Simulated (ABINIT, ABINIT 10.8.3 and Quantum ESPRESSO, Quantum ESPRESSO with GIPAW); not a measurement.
## Shieldings in CsH in space group Fm-3m from a nuclear dipole's orbital moment

Aim: the absolute shielding of each site of CsH in space group Fm-3m by linear response (GIPAW) and by the converse method, at several levels, with their costs.

Calculated with ABINIT 10.8.3 and Quantum ESPRESSO with GIPAW; DFT, plane-wave PAW; levels as the steps name them.

The database entry behind the starting cell differs from later determinations by our own check (0.1 to 0.3 % short, probably kX units), so it need not match the best structure at ambient conditions.

## 1. The structure

It takes space group Fm-3m (No. 225, cubic). The conventional cell has a = 6.376 Å, b = 6.376 Å, c = 6.376 Å, α = 90.00°, β = 90.00°, γ = 90.00°. Nearest to Cs lie 6 H at 3.19 Å. H has 6 Cs at 3.19 Å nearest. Farther neighbours are not listed.

## 2. GIPAW: ground state

The first road is linear response to a uniform field, which keeps the symmetry and yields every site at once.

A patched development version of Quantum ESPRESSO; PAW files made with ld1.x from the pslibrary 1.0.0 recipes.

run_scf.py

```python
from ase import Atoms
from ase.calculators.espresso import Espresso, EspressoProfile

atoms = Atoms(
    ['Cs', 'H'],
    cell=[
        [0.00000000, 3.18800000, 3.18800000],
        [3.18800000, 0.00000000, 3.18800000],
        [3.18800000, 3.18800000, 0.00000000],
    ],
    scaled_positions=[
        [0.00000000, 0.00000000, 0.00000000],
        [0.50000000, 0.50000000, 0.50000000],
    ],
    pbc=True,
)
atoms.calc = Espresso(
    profile=EspressoProfile(command='mpirun -np 8 pw.x -nk 8', pseudo_dir='./'),
    pseudopotentials={
        'Cs': 'Cs.pbe-spnd-kjpaw_psl.1.0.0-gipaw.UPF',
        'H': 'H.pbe-kjpaw_psl.1.0.0-gipaw.UPF',
    },
    input_data={
        'control': {'calculation': 'scf', 'prefix': 'x', 'outdir': './tmp/'},
        'system': {'ecutwfc': 55, 'ecutrho': 330, 'nbnd': 7},
        'electrons': {'conv_thr': 1.0e-10, 'mixing_beta': 0.7, 'electron_maxstep': 100},
    },
    kpts=(6, 6, 6),
    koffset=(0, 0, 0),
)
print('energy', atoms.get_potential_energy(), 'eV')
```

ASE writes espresso.pwi from it and starts pw.x; the output below is espresso.pwo.

espresso.pwi

```
&CONTROL
   calculation      = 'scf'
   outdir           = './tmp/'
   prefix           = 'x'
   pseudo_dir       = './'
/
&SYSTEM
   nbnd             = 7
   ecutwfc          = 55
   ecutrho          = 330
   ntyp             = 2
   nat              = 2
   ibrav            = 0
/
&ELECTRONS
   electron_maxstep = 100
   conv_thr         = 1e-10
   mixing_beta      = 0.7
/
&IONS
/
&CELL
/
&FCP
/
&RISM
/
ATOMIC_SPECIES
Cs 132.90545196 Cs.pbe-spnd-kjpaw_psl.1.0.0-gipaw.UPF
H 1.008 H.pbe-kjpaw_psl.1.0.0-gipaw.UPF

K_POINTS automatic
6 6 6  0 0 0

CELL_PARAMETERS angstrom
0.00000000000000 3.18800000000000 3.18800000000000
3.18800000000000 0.00000000000000 3.18800000000000
3.18800000000000 3.18800000000000 0.00000000000000

ATOMIC_POSITIONS angstrom
Cs 0.0000000000 0.0000000000 0.0000000000  
H 3.1880000000 3.1880000000 3.1880000000
```

Started as:

```sh
python run_scf.py
```

Numbers of over 12 decimals in the logs are rounded to 6 here.

The log of the run:

```text
Warning: card &CELL ignored
Warning: card &FCP ignored
Warning: card &RISM ignored

     using ibrav=0 with symmetry is DISCOURAGED, use correct ibrav instead

     bravais-lattice index     =            0
     lattice parameter (alat)  =       8.5199  a.u.
     unit-cell volume          =     437.3021 (a.u.)^3
     number of atoms/cell      =            2
     number of atomic types    =            2
     number of electrons       =        10.00
     number of Kohn-Sham states=            7
     kinetic-energy cutoff     =      55.0000  Ry
     charge density cutoff     =     330.0000  Ry
     scf convergence threshold =      1.0E-10
     mixing beta               =       0.7000
     number of iterations used =            8  plain     mixing
     Exchange-correlation= SLA-PW-PBX-PBC
                           (   1   4   3   4   0   0   0)
[...]
Cs                9.00   132.90545     Cs( 1.00)
     H                 1.00     1.00800     H ( 1.00)

     48 Sym. Ops., with inversion, found
[...]
number of k points=    16
[...]
Dense  grid:    44375 G-vectors     FFT dimensions: (  50,  50,  50)

     Smooth grid:    24045 G-vectors     FFT dimensions: (  45,  45,  45)

     Initial potential from superposition of free atoms

     starting charge       9.9593, renormalised to      10.0000
     Starting wfcs are    6 atomic +    1 random wfcs

     Self-consistent Calculation

     iteration #  1     ecut=    55.00 Ry     beta= 0.70
     Davidson diagonalization with overlap
     ethr =  1.00E-02,  avg # of iterations =  4.5

     total energy              =    -416.89537477 Ry
     estimated scf accuracy    <       0.18001417 Ry

     iteration #  2     ecut=    55.00 Ry     beta= 0.70
     Davidson diagonalization with overlap
     ethr =  1.80E-03,  avg # of iterations =  2.3

     total energy              =    -416.94006999 Ry
     estimated scf accuracy    <       0.01463791 Ry

     iteration #  3     ecut=    55.00 Ry     beta= 0.70
     Davidson diagonalization with overlap
     ethr =  1.46E-04,  avg # of iterations =  2.4

     total energy              =    -416.94262362 Ry
     estimated scf accuracy    <       0.00038163 Ry

[...]
total energy              =    -416.94272317 Ry
[...]
iteration #  9     ecut=    55.00 Ry     beta= 0.70
     Davidson diagonalization with overlap
     ethr =  1.76E-12,  avg # of iterations =  2.8

     total energy              =    -416.94272317 Ry
     estimated scf accuracy    <          1.7E-10 Ry

     iteration # 10     ecut=    55.00 Ry     beta= 0.70
     Davidson diagonalization with overlap
     ethr =  1.72E-12,  avg # of iterations =  2.0

     The highest empty levels of an scf can be off by 1 eV or more

     End of self-consistent calculation
     [one-electron energies left out]

     highest occupied, lowest unoccupied level (ev):     3.3062    5.6315

!    total energy              =    -416.94272317 Ry
     total all-electron energy =    -15575.111128 Ry
     estimated scf accuracy    <          2.7E-12 Ry

     The total energy is the sum of the following terms:
     one-electron contribution =      -5.80188373 Ry
     hartree contribution      =       6.43969665 Ry
     xc contribution           =     -21.84401016 Ry
     ewald contribution        =     -32.83072202 Ry
     one-center paw contrib.   =    -362.90580391 Ry

     convergence has been achieved in  10 iterations
[...]
JOB DONE.
```

Wall time 8.4 s (8 MPI ranks of Arm Neoverse N1, shared host); peak memory 0.7 GiB; 53 s of CPU time.

## 3. GIPAW: response

nmr.in

```
&inputgipaw
  job = 'nmr'
  prefix = 'x'
  tmp_dir = './tmp/'
  restart_mode = 'from_scratch'
  verbosity = 'low'
  q_gipaw = 0.01
  spline_ps = .true.
  conv_threshold = 1.0d-11
  use_nmr_macroscopic_shape = .false.
  pawproj(1) = .true.
  pawproj(2) = .true.
/
```

Started as:

```sh
mpirun -np 8 gipaw.x -in nmr.in > nmr.out
```

The log of the run:

```text
[banner, memory and clock lines left out]
[a note of our patched build left out]

     Parallelizing q-star over 1 images

     IMPORTANT: XC functional enforced from input :
     Exchange-correlation= PBE
                           (   1   4   3   4   0   0   0)
     Any further DFT definition will be discarded
     Please, verify this is what you really want

[...]
projs nearly linearly dependent: l=0  n1,n2= 1, 2  s=  0.99599729
[...]
projs nearly linearly dependent: l=0  n1,n2= 1, 2  s=  0.99968852
[...]
alpha_pv=     42.8513 eV

     spline_ps is .false., expect some extrapolation errors

     q-space interpolation up to    66.00 Rydberg

     GIPAW job: nmr
     NMR macroscopic correction: no
[...]
Computing the magnetic susceptibility     isolve=0    ethr=  0.1000E-10
     Starting from scratch
     k-point #    1 of    16      pool #  1    cpu time:       0.6
     ATTENTION: ik=   1  ibnd=  7  eigenvalues differ too much!
         9.1951      8.5437
     ATTENTION: ik=   1  ibnd=  7  eigenvalues differ too much!
         9.1951      8.5449
     ATTENTION: ik=   1  ibnd=  7  eigenvalues differ too much!
         9.1951      8.5449
     ATTENTION: ik=   1  ibnd=  7  eigenvalues differ too much!
         9.1951      8.5449
     ATTENTION: ik=   1  ibnd=  7  eigenvalues differ too much!
         9.1951      8.5449
     ATTENTION: ik=   1  ibnd=  7  eigenvalues differ too much!
         9.1951      8.5449
     ATTENTION: ik=   1  ibnd=  7  eigenvalues differ too much!
         9.1951      8.5449
[...]
ATTENTION: ik=   2  ibnd=  7  eigenvalues differ too much!
         9.0525      8.6878
     ATTENTION: ik=   2  ibnd=  7  eigenvalues differ too much!
         9.0525      8.6769
     ATTENTION: ik=   2  ibnd=  7  eigenvalues differ too much!
         9.0525      8.6700
     ATTENTION: ik=   2  ibnd=  7  eigenvalues differ too much!
         9.0525      8.6769
     ATTENTION: ik=   2  ibnd=  7  eigenvalues differ too much!
         9.0525      8.6700
     ATTENTION: ik=   2  ibnd=  7  eigenvalues differ too much!
         9.0525      8.6700
     ATTENTION: ik=   2  ibnd=  7  eigenvalues differ too much!
         9.0525      8.6769
[...]
End of magnetic susceptibility calculation

     f-sum rule (1st term):
           -11.9622          0.0000         -0.0000
             0.0000        -11.9622         -0.0000
             0.0000         -0.0000        -11.9622

     f-sum rule (2nd term):
             0.1401          0.0000         -0.0000
             0.0000          0.1401         -0.0000
             0.0000         -0.0000          0.1401

     f-sum rule (should be   -11.8210):
           -11.8221          0.0000         -0.0000
             0.0000        -11.8221         -0.0000
             0.0000         -0.0000        -11.8221

[... susceptibilities left out ...]
     Contributions to the NMR chemical shifts: -------------------------------

     Macroscopic shape contribution in ppm:                    0.00
             0.0000          0.0000          0.0000
             0.0000          0.0000          0.0000
             0.0000          0.0000          0.0000

     Core contribution in ppm:

     Atom  1  Cs  pos: (  0.000000  0.000000  0.000000)  core sigma:        5984.74
     Atom  2  H   pos: (  0.707107  0.707107  0.707107)  core sigma:           0.00

     Bare contribution in ppm:

     Atom  1  Cs  pos: (  0.000000  0.000000  0.000000)  bare sigma:          93.29
[...]
Atom  2  H   pos: (  0.707107  0.707107  0.707107)  bare sigma:          17.91
[...]
Diamagnetic contribution in ppm:

     Atom  1  Cs  pos: (  0.000000  0.000000  0.000000)  dia sigma:         -22.74
[...]
Atom  2  H   pos: (  0.707107  0.707107  0.707107)  dia sigma:           0.90
[...]
Paramagnetic contribution in ppm:

     Atom  1  Cs  pos: (  0.000000  0.000000  0.000000)  para sigma:       -3285.61
[...]
Atom  2  H   pos: (  0.707107  0.707107  0.707107)  para sigma:           0.00
[...]
Paramagnetic US occ-occ contribution in ppm:

     Atom  1  Cs  pos: (  0.000000  0.000000  0.000000)  para_oo sigma:          -0.46
[...]
Atom  2  H   pos: (  0.707107  0.707107  0.707107)  para_oo sigma:           0.00
[...]
Paramagnetic US L_R Q_R contribution in ppm:

     Atom  1  Cs  pos: (  0.000000  0.000000  0.000000)  para_lq sigma:        2595.06
[...]
Atom  2  H   pos: (  0.707107  0.707107  0.707107)  para_lq sigma:           0.00
[...]
Total NMR chemical shifts in ppm: ---------------------------------------
     (adopting the Simpson convention for anisotropy and asymmetry)-----------

     Atom  1  Cs  pos: (  0.000000  0.000000  0.000000)  Total sigma:        5364.28
[...]
Cs      1    anisotropy:      0.00    eta:    0.0000
[...]
Atom  2  H   pos: (  0.707107  0.707107  0.707107)  Total sigma:          18.81
[...]
H       2    anisotropy:     -0.00    eta:    0.0000
[...]
```

The job ended after 35 s (8 MPI ranks; peak memory 0.53 GiB).

[end of part 1 of 3]

[Banner, clock, file and dataset-listing lines were taken out of the logs.]

[Logs are printed without paths, hosts, clocks, repeated set-up lines and the standing remarks that a program may print on its own settings, such as how far it seeks lower states.]

[Hosts, paths, dates, database ids (printed as entryN), source tags and the programs' standing remarks are cut or masked in the printed files.]

[This study's Quantum ESPRESSO runs used a patched development version (8.0dev).]
